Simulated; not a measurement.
# F_O in ZnO (P6_3mc), charge −1

Aim: the structure, spin and electronic states of F_O in ZnO (P6_3mc) with charge −1. The model is a cell of 72 host atoms with 1 O taken out and 1 F put in.

Calculated with an electronic-structure code; plane-wave PAW DFT, r2SCAN; relaxation and single points of a defect supercell at fixed charge in a uniform background.

## Step 1: Starting point

The cell holds 72 atoms: 36 Zn, 35 O and 1 F. Cell: a = 9.705 Å, b = 9.705 Å, c = 10.424 Å, α = 90.0°, β = 90.0°, γ = 120.0°. It derives from ZnO (space group P6_3mc). Nearest the centre at fractional (0.556, 0.444, 0.440): F35 at 0.00 Å, Zn30 at 1.97 Å, Zn62 at 1.97 Å, Zn38 at 1.97 Å, Zn33 at 1.98 Å, O32 at 3.21 Å, O28 at 3.21 Å, O64 at 3.21 Å. The cell carries charge −1.

Known beforehand: the electronic dielectric constant, (5.30, 5.30, 5.34), and the static one, (10.07, 10.07, 10.93), from a response run on this crystal (DFPT, PBEsol) at that run's own cell.

The cell's shortest repeat is 9.7 Å.

## Step 2: Relaxing the atoms, r2SCAN

Random displacements of about 0.05 Å break the site symmetry at the start, so that the relaxation can reach a distorted minimum if there is one. Forces are taken at one point at (¼, ¼, ¼). The cell holds 1 electron more than the neutral one, with a uniform background that keeps it neutral on the whole.

qm1.relax/input.yaml reads:

```yaml
crystal:
  lattice:
    - [9.70468648, 0.0, 0.0]
    - [-4.85234324, 8.40450503, 0.0]
    - [0.0, 0.0, 10.424417]
  atoms:
    - { symbol: Zn, position: [0.22222222, 0.11111111, 0.25020876] }
    - { symbol: Zn, position: [0.11111111, 0.22222222, 0.00020876] }
    - { symbol: O, position: [0.22222222, 0.11111111, 0.43994624] }
    - { symbol: O, position: [0.11111111, 0.22222222, 0.18994624] }
    - { symbol: Zn, position: [0.22222222, 0.11111111, 0.75020876] }
    - { symbol: Zn, position: [0.11111111, 0.22222222, 0.50020876] }
    - { symbol: O, position: [0.22222222, 0.11111111, 0.93994624] }
    - { symbol: O, position: [0.11111111, 0.22222222, 0.68994624] }
    - { symbol: Zn, position: [0.22222222, 0.44444444, 0.25020876] }
    - { symbol: Zn, position: [0.11111111, 0.55555556, 0.00020876] }
    - { symbol: O, position: [0.22222222, 0.44444444, 0.43994624] }
    - { symbol: O, position: [0.11111111, 0.55555556, 0.18994624] }
    - { symbol: Zn, position: [0.22222222, 0.44444444, 0.75020876] }
    - { symbol: Zn, position: [0.11111111, 0.55555556, 0.50020876] }
    - { symbol: O, position: [0.22222222, 0.44444444, 0.93994624] }
    - { symbol: O, position: [0.11111111, 0.55555556, 0.68994624] }
    - { symbol: Zn, position: [0.22222222, 0.77777778, 0.25020876] }
    - { symbol: Zn, position: [0.11111111, 0.88888889, 0.00020876] }
    - { symbol: O, position: [0.22222222, 0.77777778, 0.43994624] }
    - { symbol: O, position: [0.11111111, 0.88888889, 0.18994624] }
    - { symbol: Zn, position: [0.22222222, 0.77777778, 0.75020876] }
    - { symbol: Zn, position: [0.11111111, 0.88888889, 0.50020876] }
    - { symbol: O, position: [0.22222222, 0.77777778, 0.93994624] }
    - { symbol: O, position: [0.11111111, 0.88888889, 0.68994624] }
    - { symbol: Zn, position: [0.55555556, 0.11111111, 0.25020876] }
    - { symbol: Zn, position: [0.44444444, 0.22222222, 0.00020876] }
    - { symbol: O, position: [0.55555556, 0.11111111, 0.43994624] }
    - { symbol: O, position: [0.44444444, 0.22222222, 0.18994624] }
    - { symbol: Zn, position: [0.55555556, 0.11111111, 0.75020876] }
    - { symbol: Zn, position: [0.44444444, 0.22222222, 0.50020876] }
    - { symbol: O, position: [0.55555556, 0.11111111, 0.93994624] }
    - { symbol: O, position: [0.44444444, 0.22222222, 0.68994624] }
    - { symbol: Zn, position: [0.55555556, 0.44444444, 0.25020876] }
    - { symbol: Zn, position: [0.44444444, 0.55555556, 0.00020876] }
    - { symbol: F, position: [0.55555556, 0.44444444, 0.43994624] }
    - { symbol: O, position: [0.44444444, 0.55555556, 0.18994624] }
    - { symbol: Zn, position: [0.55555556, 0.44444444, 0.75020876] }
    - { symbol: Zn, position: [0.44444444, 0.55555556, 0.50020876] }
    - { symbol: O, position: [0.55555556, 0.44444444, 0.93994624] }
    - { symbol: O, position: [0.44444444, 0.55555556, 0.68994624] }
    - { symbol: Zn, position: [0.55555556, 0.77777778, 0.25020876] }
    - { symbol: Zn, position: [0.44444444, 0.88888889, 0.00020876] }
    - { symbol: O, position: [0.55555556, 0.77777778, 0.43994624] }
    - { symbol: O, position: [0.44444444, 0.88888889, 0.18994624] }
    - { symbol: Zn, position: [0.55555556, 0.77777778, 0.75020876] }
    - { symbol: Zn, position: [0.44444444, 0.88888889, 0.50020876] }
    - { symbol: O, position: [0.55555556, 0.77777778, 0.93994624] }
    - { symbol: O, position: [0.44444444, 0.88888889, 0.68994624] }
    - { symbol: Zn, position: [0.88888889, 0.11111111, 0.25020876] }
    - { symbol: Zn, position: [0.77777778, 0.22222222, 0.00020876] }
    - { symbol: O, position: [0.88888889, 0.11111111, 0.43994624] }
    - { symbol: O, position: [0.77777778, 0.22222222, 0.18994624] }
    - { symbol: Zn, position: [0.88888889, 0.11111111, 0.75020876] }
    - { symbol: Zn, position: [0.77777778, 0.22222222, 0.50020876] }
    - { symbol: O, position: [0.88888889, 0.11111111, 0.93994624] }
    - { symbol: O, position: [0.77777778, 0.22222222, 0.68994624] }
    - { symbol: Zn, position: [0.88888889, 0.44444444, 0.25020876] }
    - { symbol: Zn, position: [0.77777778, 0.55555556, 0.00020876] }
    - { symbol: O, position: [0.88888889, 0.44444444, 0.43994624] }
    - { symbol: O, position: [0.77777778, 0.55555556, 0.18994624] }
    - { symbol: Zn, position: [0.88888889, 0.44444444, 0.75020876] }
    - { symbol: Zn, position: [0.77777778, 0.55555556, 0.50020876] }
    - { symbol: O, position: [0.88888889, 0.44444444, 0.93994624] }
    - { symbol: O, position: [0.77777778, 0.55555556, 0.68994624] }
    - { symbol: Zn, position: [0.88888889, 0.77777778, 0.25020876] }
    - { symbol: Zn, position: [0.77777778, 0.88888889, 0.00020876] }
    - { symbol: O, position: [0.88888889, 0.77777778, 0.43994624] }
    - { symbol: O, position: [0.77777778, 0.88888889, 0.18994624] }
    - { symbol: Zn, position: [0.88888889, 0.77777778, 0.75020876] }
    - { symbol: Zn, position: [0.77777778, 0.88888889, 0.50020876] }
    - { symbol: O, position: [0.88888889, 0.77777778, 0.93994624] }
    - { symbol: O, position: [0.77777778, 0.88888889, 0.68994624] }
  host:
    repeats: [3, 3, 2]
    atoms:
      - { symbol: Zn, position: [0.66666667, 0.33333333, 0.50041752] }
      - { symbol: Zn, position: [0.33333333, 0.66666667, 0.00041752] }
      - { symbol: O, position: [0.66666667, 0.33333333, 0.87989248] }
      - { symbol: O, position: [0.33333333, 0.66666667, 0.37989248] }
total_charge: -1
basis:
  ecutwfc: 500
  xc_grid: 2
hamiltonian:
  xc: r2scan
  pseudopotentials: { kind: paw, paw: { folder: soft_1 } }
kpoints:
  mp_grid: { grid: [1, 1, 1], shift: [0.25, 0.25, 0.25] }
scf:
  occupations: { method: fixed }
  max_iter: 60
output:
  forces: true
  charged_corrections:
    epsilon: [5.3, 5.3, 5.34]
    static_epsilon: [10.07, 10.07, 10.93]
    defect_position: [0.555556, 0.444444, 0.439946]
relax:
  f_tol: 0.02
  max_steps: 80
  random_displacement: { amplitude: 0.05, seed: 9248 }
checkpoint:
  write: "../qm1.relax.run"
  compress: false
  write_wavefunctions: true
  write_every: 100000
```

Started as:

```sh
dft run input.yaml --threads 4 --pin off --max-ram 15073MiB --backend cpu --events-out ev --progress --plain --runs-dir out
```

Numbers of over 12 decimals in the logs are rounded to 6 here.

The log of the run:

```text
[... repeated set-up lines and file paths are left out, and long positions are rounded to six places ...]
Engine: dft, aarch64-unknown-linux-gnu
Pseudopotentials: kind: paw
Pseudopotential: Zn, paw, valence charge 12, recommended cutoff 500 eV (meta_gga), soft_1/Zn.paw
Pseudopotential: O, paw, valence charge 6, recommended cutoff 500 eV (meta_gga), soft_1/O.paw
Pseudopotential: F, paw, valence charge 7, recommended cutoff 500 eV (meta_gga), soft_1/F.paw
Functional definition: r2SCAN
  parameter k0 = 0.174
  parameter k1 = 0.065
  parameter a1 = 4.9479
  exchange = r2scan_x(k0 = k0, k1 = k1, a1 = a1)
  correlation = r2scan_c
Crystal: 72 atoms, lattice volume = 850.248 Å³
Basis set: ecut = 500 eV, 21561 PW (Γ), exchange–correlation on 144×144×160 points (8 copies of the dense FFT grid, shifted against one another)
Bands: 397, of which v1, the nominal top of the filled ones, is band 325 counted from 1 (324 counted from 0)
Symmetry: 1 space group operations
k-points: 1
Non-local potential: Zn, projectors of the file, l = 0: 2, l = 1: 2, l = 2: 3, l = 3: 1
Non-local potential: O, projectors of the file, l = 0: 2, l = 1: 2, l = 2: 1
Non-local potential: F, projectors of the file, l = 0: 2, l = 1: 2, l = 2: 1
PAW form: soft (Blöchl's): semilocal exchange-correlation on the pseudo side does not see the compensation charge
PAW frozen core: Zn, regenerated for the run's functional (the file was generated under x = pbe(κ = 0.804, μ = 0.219515), c = pbe(β = 0.066725))
PAW frozen core: O, regenerated for the run's functional (the file was generated under x = pbe(κ = 0.804, μ = 0.219515), c = pbe(β = 0.066725))
PAW frozen core: F, regenerated for the run's functional (the file was generated under x = pbe(κ = 0.804, μ = 0.219515), c = pbe(β = 0.066725))
PAW one-centre angular grid: Zn, 590 points (default); XC on 160 Gauss nodes
PAW one-centre angular grid: O, 302 points (default); XC on 160 Gauss nodes
PAW one-centre angular grid: F, 302 points (default); XC on 160 Gauss nodes
Initial density: superposition of atomic densities (chi_scale 0.1, normalization cell, long waves kept (reshape's long-wave potential 0.35 eV rms))
Initial wavefunctions: pseudopotential atomic-orbital guess
Functional: x = r2scan, c = r2scan; τ floored in thin density (d = 2e-4 eV/Å³)
SCF iter   1: F=—  HF=-140471.351766 eV  |F-HF|=—  |Δ(HF+E_count)|=         —  Δρ=1.33e-1  dr2=1.03e2  dr2_τ=2.32e0  ethr=3.10e-3  ⟨swp⟩=4.0  Hψ=1451  notcnv=0  defer=70
preconditioner: auto → Resta (q_TF=auto, 2.609 Å⁻¹)  ε∞=5.8  [insulator: Δε(μ)=0.814 eV  Ē_g=14.848 eV  n_scr=242 (ndim 8)  ℏωp=32.5 eV  f_vac=0.000  ε∞_Penn≈5.8]
SCF iter   2: F=—  HF=-140448.837880 eV  |F-HF|=—  |Δ(HF+E_count)|=    2.25e1  Δρ=3.75e-2  dr2=1.00e1  dr2_τ=8.77e-1  ethr=3.10e-3  ⟨swp⟩=4.0  Hψ=1347  notcnv=0  defer=70
SCF iter   3: F=—  HF=-140447.353029 eV  |F-HF|=—  |Δ(HF+E_count)|=    1.48e0  Δρ=2.21e-2  dr2=4.25e0  dr2_τ=1.01e-1  ethr=1.54e-3  ⟨swp⟩=2.0  Hψ=762  notcnv=0  defer=69
SCF iter   4: F=—  HF=-140447.113398 eV  |F-HF|=—  |Δ(HF+E_count)|=   2.40e-1  Δρ=9.35e-3  dr2=4.03e-1  dr2_τ=1.46e-2  ethr=6.54e-4  ⟨swp⟩=3.0  Hψ=764  notcnv=0  defer=70
SCF iter   5: F=—  HF=-140447.260638 eV  |F-HF|=—  |Δ(HF+E_count)|=   1.47e-1  Δρ=5.22e-3  dr2=1.38e-1  dr2_τ=1.19e-2  ethr=6.20e-5  ⟨swp⟩=3.0  Hψ=948  notcnv=0  defer=70
SCF iter   6: F=—  HF=-140447.213593 eV  |F-HF|=—  |Δ(HF+E_count)|=   4.70e-2  Δρ=1.80e-3  dr2=1.71e-2  dr2_τ=1.27e-3  ethr=2.12e-5  ⟨swp⟩=2.0  Hψ=657  notcnv=0  defer=70
SCF iter   7: F=—  HF=-140447.214630 eV  |F-HF|=—  |Δ(HF+E_count)|=   1.04e-3  Δρ=5.64e-4  dr2=1.72e-3  dr2_τ=1.39e-4  ethr=2.64e-6  ⟨swp⟩=2.0  Hψ=761  notcnv=0  defer=70
SCF iter   8: F=—  HF=-140447.215557 eV  |F-HF|=—  |Δ(HF+E_count)|=   9.27e-4  Δρ=2.71e-4  dr2=4.27e-4  dr2_τ=3.22e-5  ethr=2.64e-7  ⟨swp⟩=2.0  Hψ=657  notcnv=0  defer=70
SCF iter   9: F=—  HF=-140447.215510 eV  |F-HF|=—  |Δ(HF+E_count)|=   4.69e-5  Δρ=1.23e-4  dr2=7.26e-5  dr2_τ=4.60e-6  ethr=6.57e-8  ⟨swp⟩=2.0  Hψ=646  notcnv=0  defer=70
SCF iter  10: F=-140447.215489 eV  HF=-140447.215490 eV  |F-HF|=8.92e-7  |Δ(HF+E_count)|=   2.00e-5  Δρ=2.98e-5  dr2=6.58e-6  dr2_τ=3.24e-7  ethr=1.54e-9  ⟨swp⟩=3.0  Hψ=1670  notcnv=0
SCF 1 converged in 10 iterations: F = -140447.215489 eV  dr2 = 6.58e-6
  greatest PAW one-centre occupation: 0.988 electrons in one spin orbital (limit 2), on the Zn atom at site 32 (counted from 0), in its partial waves of l = 2
relax step   1: F+E_penalty+E_count = -140447.21548870 eV  Δ(F+E_penalty+E_count) = +0.000e0 eV  max|allowed force component| = 2.310e0 eV/Å  Δτ_max = 0.0000 Å  (10 SCF iters, dr2 threshold 1.00e-5 eV, accepted)
[... the SCF cycles and remarks between the steps are left out from here to the last step ...]
relax step   2: F+E_penalty+E_count = -140448.16719441 eV  Δ(F+E_penalty+E_count) = -9.517e-1 eV  max|allowed force component| = 1.447e0 eV/Å  Δτ_max = 0.0811 Å  (6 SCF iters, dr2 threshold 1.00e-4 eV, accepted)
relax step   3: F+E_penalty+E_count = -140448.96843265 eV  Δ(F+E_penalty+E_count) = -8.012e-1 eV  max|allowed force component| = 1.196e-1 eV/Å  Δτ_max = 0.1447 Å  (7 SCF iters, dr2 threshold 1.00e-4 eV, accepted)
relax step   4: F+E_penalty+E_count = -140448.96616355 eV  Δ(F+E_penalty+E_count) = +2.269e-3 eV  max|allowed force component| = 7.098e-2 eV/Å  Δτ_max = 0.0321 Å  (7 SCF iters, dr2 threshold 8.93e-7 eV, rejected (line search))
relax step   5: F+E_penalty+E_count = -140448.97551273 eV  Δ(F+E_penalty+E_count) = -7.080e-3 eV  max|allowed force component| = 3.694e-2 eV/Å  Δτ_max = 0.0160 Å  (8 SCF iters, accepted)
SCF iter   1: F=—  HF=-140448.974300 eV  |F-HF|=—  |Δ(HF+E_count)|=         —  Δρ=4.25e-4  dr2=7.91e-4  dr2_τ=3.92e-3  ethr=7.09e-7  ⟨swp⟩=5.0  Hψ=903  notcnv=0  defer=70
SCF iter   2: F=—  HF=-140448.975186 eV  |F-HF|=—  |Δ(HF+E_count)|=   8.86e-4  Δρ=2.20e-4  dr2=1.71e-4  dr2_τ=5.92e-6  ethr=1.22e-7  ⟨swp⟩=2.0  Hψ=760  notcnv=0  defer=70
SCF iter   3: F=—  HF=-140448.975177 eV  |F-HF|=—  |Δ(HF+E_count)|=   8.33e-6  Δρ=6.06e-5  dr2=2.06e-5  dr2_τ=1.78e-6  ethr=2.63e-8  ⟨swp⟩=2.0  Hψ=655  notcnv=0  defer=67
SCF iter   4: F=—  HF=-140448.975885 eV  |F-HF|=—  |Δ(HF+E_count)|=   7.08e-4  Δρ=1.99e-5  dr2=2.36e-6  dr2_τ=2.12e-7  ethr=3.16e-9  ⟨swp⟩=2.0  Hψ=655  notcnv=0  defer=67
SCF iter   5: F=—  HF=-140448.975886 eV  |F-HF|=—  |Δ(HF+E_count)|=   2.52e-7  Δρ=7.46e-6  dr2=5.05e-7  dr2_τ=1.76e-8  ethr=3.63e-10  ⟨swp⟩=2.0  Hψ=655  notcnv=0  defer=67
SCF iter   6: F=—  HF=-140448.975886 eV  |F-HF|=—  |Δ(HF+E_count)|=   1.97e-8  Δρ=4.29e-6  dr2=1.55e-7  dr2_τ=4.86e-9  ethr=7.78e-11  ⟨swp⟩=2.0  Hψ=655  notcnv=0  defer=67
SCF iter   7: F=-140448.975886 eV  HF=-140448.975886 eV  |F-HF|=1.14e-9  |Δ(HF+E_count)|=   2.77e-8  Δρ=9.95e-7  dr2=5.90e-9  dr2_τ=3.09e-10  ethr=1.54e-11  ⟨swp⟩=4.0  Hψ=1340  notcnv=0
SCF 6 converged in 7 iterations: F = -140448.975886 eV  dr2 = 5.90e-9
relax step   6: F+E_penalty+E_count = -140448.97588565 eV  Δ(F+E_penalty+E_count) = -3.729e-4 eV  max|allowed force component| = 2.897e-3 eV/Å  Δτ_max = 0.0062 Å  (7 SCF iters, accepted)
NSCF: frozen V_eff on 1 k-points
the band table was solved once a step of the walk had ended and its energy, with any forces and stress, was formed, with the checks that follow a solve (1562 applications of the Hamiltonian). They found nothing against the state; [...]
iter 1 solved again at ethr=1.00e-12 eV; its pass at ethr=3.10e-3 eV (dr2=5.90e-9 eV) is discarded
SCF iter   1: F=—  HF=-140448.975886 eV  |F-HF|=—  |Δ(HF+E_count)|=         —  Δρ=9.94e-7  dr2=5.89e-9  dr2_τ=3.09e-10  ethr=1.00e-12  ⟨swp⟩=2.0  Hψ=1428  notcnv=0
SCF iter   2: F=-140448.975886 eV  HF=-140448.975886 eV  |F-HF|=0.00e0  |Δ(HF+E_count)|=   1.86e-9  Δρ=5.72e-7  dr2=2.68e-9  dr2_τ=9.03e-11  ethr=1.00e-12  ⟨swp⟩=3.0  Hψ=836  notcnv=0
SCF 7 converged in 2 iterations: F = -140448.975886 eV  dr2 = 2.68e-9
NSCF: frozen V_eff on 1 k-points
the band table was solved once a step of the walk had ended and its energy, with any forces and stress, was formed, with the checks that follow a solve (1121 applications of the Hamiltonian). They found nothing against the state; [...]
SCF converged after 2 iterations
Free energy (F): -140448.975886 eV
Harris-Foulkes:  -140448.975886 eV  (|F-HF|=0.00e0)
Internal energy: -140448.975886 eV  (E = F + TS)
E sigma→0 (E₀):  -140448.975886 eV
Fermi energy:    9.428872 eV
--- Per-component energies (eV) ---
  E_band       = 834.768932
  E_kinetic    = 11392.479061
  E_local      = -80296.745521  (includes V_loc(G=0)·N_el)
  E_nonlocal   = 31849.487623
  E_hartree    = 30287.383447
  E_xc         = -5062.835891
  E_vxc        = -5513.637759  (∫ρ·V_xc dr)
  E_paw        = -75048.739866  (= ΣΔE_a)
  E_vpaw       = -17497.185415  (= ΣTr[D̂ρ^β])
  E_aug_tail   = 0.011643  (compensation charges beyond the density's cutoff)
  E_vtau       = 325.591960  (kinetic-family band-sum trace: ∫τ·v_τ [+ j·A + Jᵃ·Aᵃ] dr)
  E_ewald      = -53562.292845
  E_core_change = -7.723538  (= ΣΔE_core)
  E_smearing   = -0.000000  (= −TS)
  E_closure    = 0.000000  (closes the sum)
  E_deformation_potential = -14.118851  (in the stress; not in F)
  Σ components = -140448.975886   (vs F -140448.975886, Δ=0.00e0)
--- Forces (eV/Å), atoms counted from 1 ---
  atom   1  Zn    -0.00003978    -0.00164315     0.00079806
  atom   2  Zn     0.00096253     0.00004172    -0.00047948
  [... 25 atoms left out ...]
  atom  28  O      0.00017845     0.00099996    -0.00089575
  [... 1 atom left out ...]
  atom  30  Zn     0.00126888     0.00073409    -0.00188322
  [... 1 atom left out ...]
  atom  32  O      0.00012133     0.00052270     0.00117407
  atom  33  Zn     0.00082552     0.00031732    -0.00009555
  [... 1 atom left out ...]
  atom  35  F     -0.00112990    -0.00152916     0.00308883
  [... 2 atoms left out ...]
  atom  38  Zn     0.00055913     0.00199335    -0.00186439
  [... 1 atom left out ...]
  atom  40  O     -0.00024573    -0.00073238     0.00117189
  [... 19 atoms left out ...]
  atom  60  O     -0.00005765    -0.00002892    -0.00099357
  [... 1 atom left out ...]
  atom  62  Zn     0.00037863     0.00123743    -0.00190051
  [... 1 atom left out ...]
  atom  64  O      0.00049887    -0.00061204     0.00136641
  [... 8 atoms left out ...]
  max |Σ_I F_I| component: 1.43e-2 eV/Å
--- Charged-cell corrections in eV (Makov–Payne, q = -1.000 e, ε = [10.070, 10.070, 10.930]) ---
  F (periodic)     = -140448.975886  (uncorrected; the corrections below are reported, never added to it)
  E_corr1          = +0.209311  (monopole, q²α_M/2ε̄L, of the cell on which ε is isotropic)
  F Makov-Payne    = -140448.766574  (F + E_corr1; no measured alignment; for a localised charge, not one spread in a band: unchecked)
  no potential alignment in this run, which stands beside a crystal: run the host's input off dft write-host-input, and read the two finished runs by dft place-levels (neither reads a slab, a wire or a sheet, whose cell leaves a vacuum)
--- Band table (eV) ---
  k-point 0: bands = ["-18.1754", "-12.1093", "-11.9961", "-11.9876", [... 389 left out ...] "17.7483", "17.7802", "17.7974", "17.8217"]
--- Relaxed structure (6 steps of the walk, 5 accepted, 0 SCFs on fresh bases) ---
  F+E_penalty+E_count = -140448.97588565 eV   max|allowed force component| = 2.897e-3 eV/Å
  atoms:
    - { symbol: Zn, position: [0.221102, 0.111680, 0.249365] }
    - { symbol: Zn, position: [0.111033, 0.222758, 0.000491] }
    [... 25 atoms left out ...]
    - { symbol: O, position: [0.444088, 0.222161, 0.191068] }
    [... 1 atom left out ...]
    - { symbol: Zn, position: [0.435144, 0.203199, 0.506516] }
    [... 1 atom left out ...]
    - { symbol: O, position: [0.444742, 0.224059, 0.691365] }
    - { symbol: Zn, position: [0.555778, 0.445542, 0.231788] }
    [... 1 atom left out ...]
    - { symbol: F, position: [0.556594, 0.444882, 0.440240] }
    [... 2 atoms left out ...]
    - { symbol: Zn, position: [0.435475, 0.565949, 0.506381] }
    [... 1 atom left out ...]
    - { symbol: O, position: [0.444761, 0.556343, 0.691485] }
    [... 19 atoms left out ...]
    - { symbol: O, position: [0.779125, 0.557320, 0.191090] }
    [... 1 atom left out ...]
    - { symbol: Zn, position: [0.798697, 0.566489, 0.506807] }
    [... 1 atom left out ...]
    - { symbol: O, position: [0.777072, 0.556317, 0.691665] }
    [... 8 atoms left out ...]
```

Run time: 3.7 min. Hardware: 4 threads of Arm Neoverse V2, shared host; peak memory 2.8 GiB.

Step by step:

| step | energy less that of the first step (eV) | largest force component (eV/Å) |
| --- | --- | --- |
| 1 | 0.0000 | 2.3100 |
| 2 | -0.9517 | 1.4470 |
| 3 | -1.7529 | 0.1196 |
| 4 | -1.7507 | 0.0710 |
| 5 | -1.7600 | 0.0369 |
| 6 | -1.7604 | 0.0029 |

Relaxation step 4 was tried and not accepted.

The atoms that moved most (Å, from the sites as typed, ahead of the random displacement, the mean shift of all atoms taken out):

| atom | dx | dy | dz | length |
| --- | --- | --- | --- | --- |
| Zn33 | -0.003 | 0.001 | -0.196 | 0.196 |
| Zn62 | 0.150 | 0.084 | 0.064 | 0.184 |
| Zn30 | 0.003 | -0.168 | 0.061 | 0.179 |
| Zn38 | -0.137 | 0.079 | 0.060 | 0.169 |
| O39 | 0.003 | -0.002 | 0.028 | 0.029 |
| Zn37 | -0.004 | 0.001 | 0.027 | 0.028 |
| Zn26 | 0.001 | -0.019 | -0.012 | 0.023 |
| Zn58 | 0.016 | 0.007 | -0.012 | 0.022 |

The largest force component ends at 0.0029 eV/Å, within the tolerance of 0.02 eV/Å. The energy fell by 1.76 eV, counted from the randomly displaced start.

Neighbours of F35 at the end:

| atom | distance (Å) |
| --- | --- |
| Zn30 | 2.146 |
| Zn38 | 2.149 |
| Zn62 | 2.150 |
| Zn33 | 2.173 |
| O60 | 3.201 |
| O28 | 3.202 |
| O32 | 3.209 |
| O64 | 3.210 |
| O36 | 3.213 |
| O40 | 3.222 |
| O27 | 3.229 |
| O59 | 3.229 |
| O67 | 3.234 |
| O3 | 3.235 |
| O11 | 3.236 |
| O43 | 3.236 |

[end of part 1 of 2]

[Logs are printed without paths, hosts, clocks, repeated set-up lines and the standing remarks that a program may print on its own settings, such as how far it seeks lower states.]

[Hosts, paths, dates, database ids (printed as entryN), source tags and the programs' standing remarks are cut or masked in the printed files.]

[A defect's name tells the site on which it was built; relaxed atoms can leave that site.]

[For some hosts the program warned that the k-mesh of the response run may be too coarse for force constants and the static dielectric constant; such warnings are not shown here.]
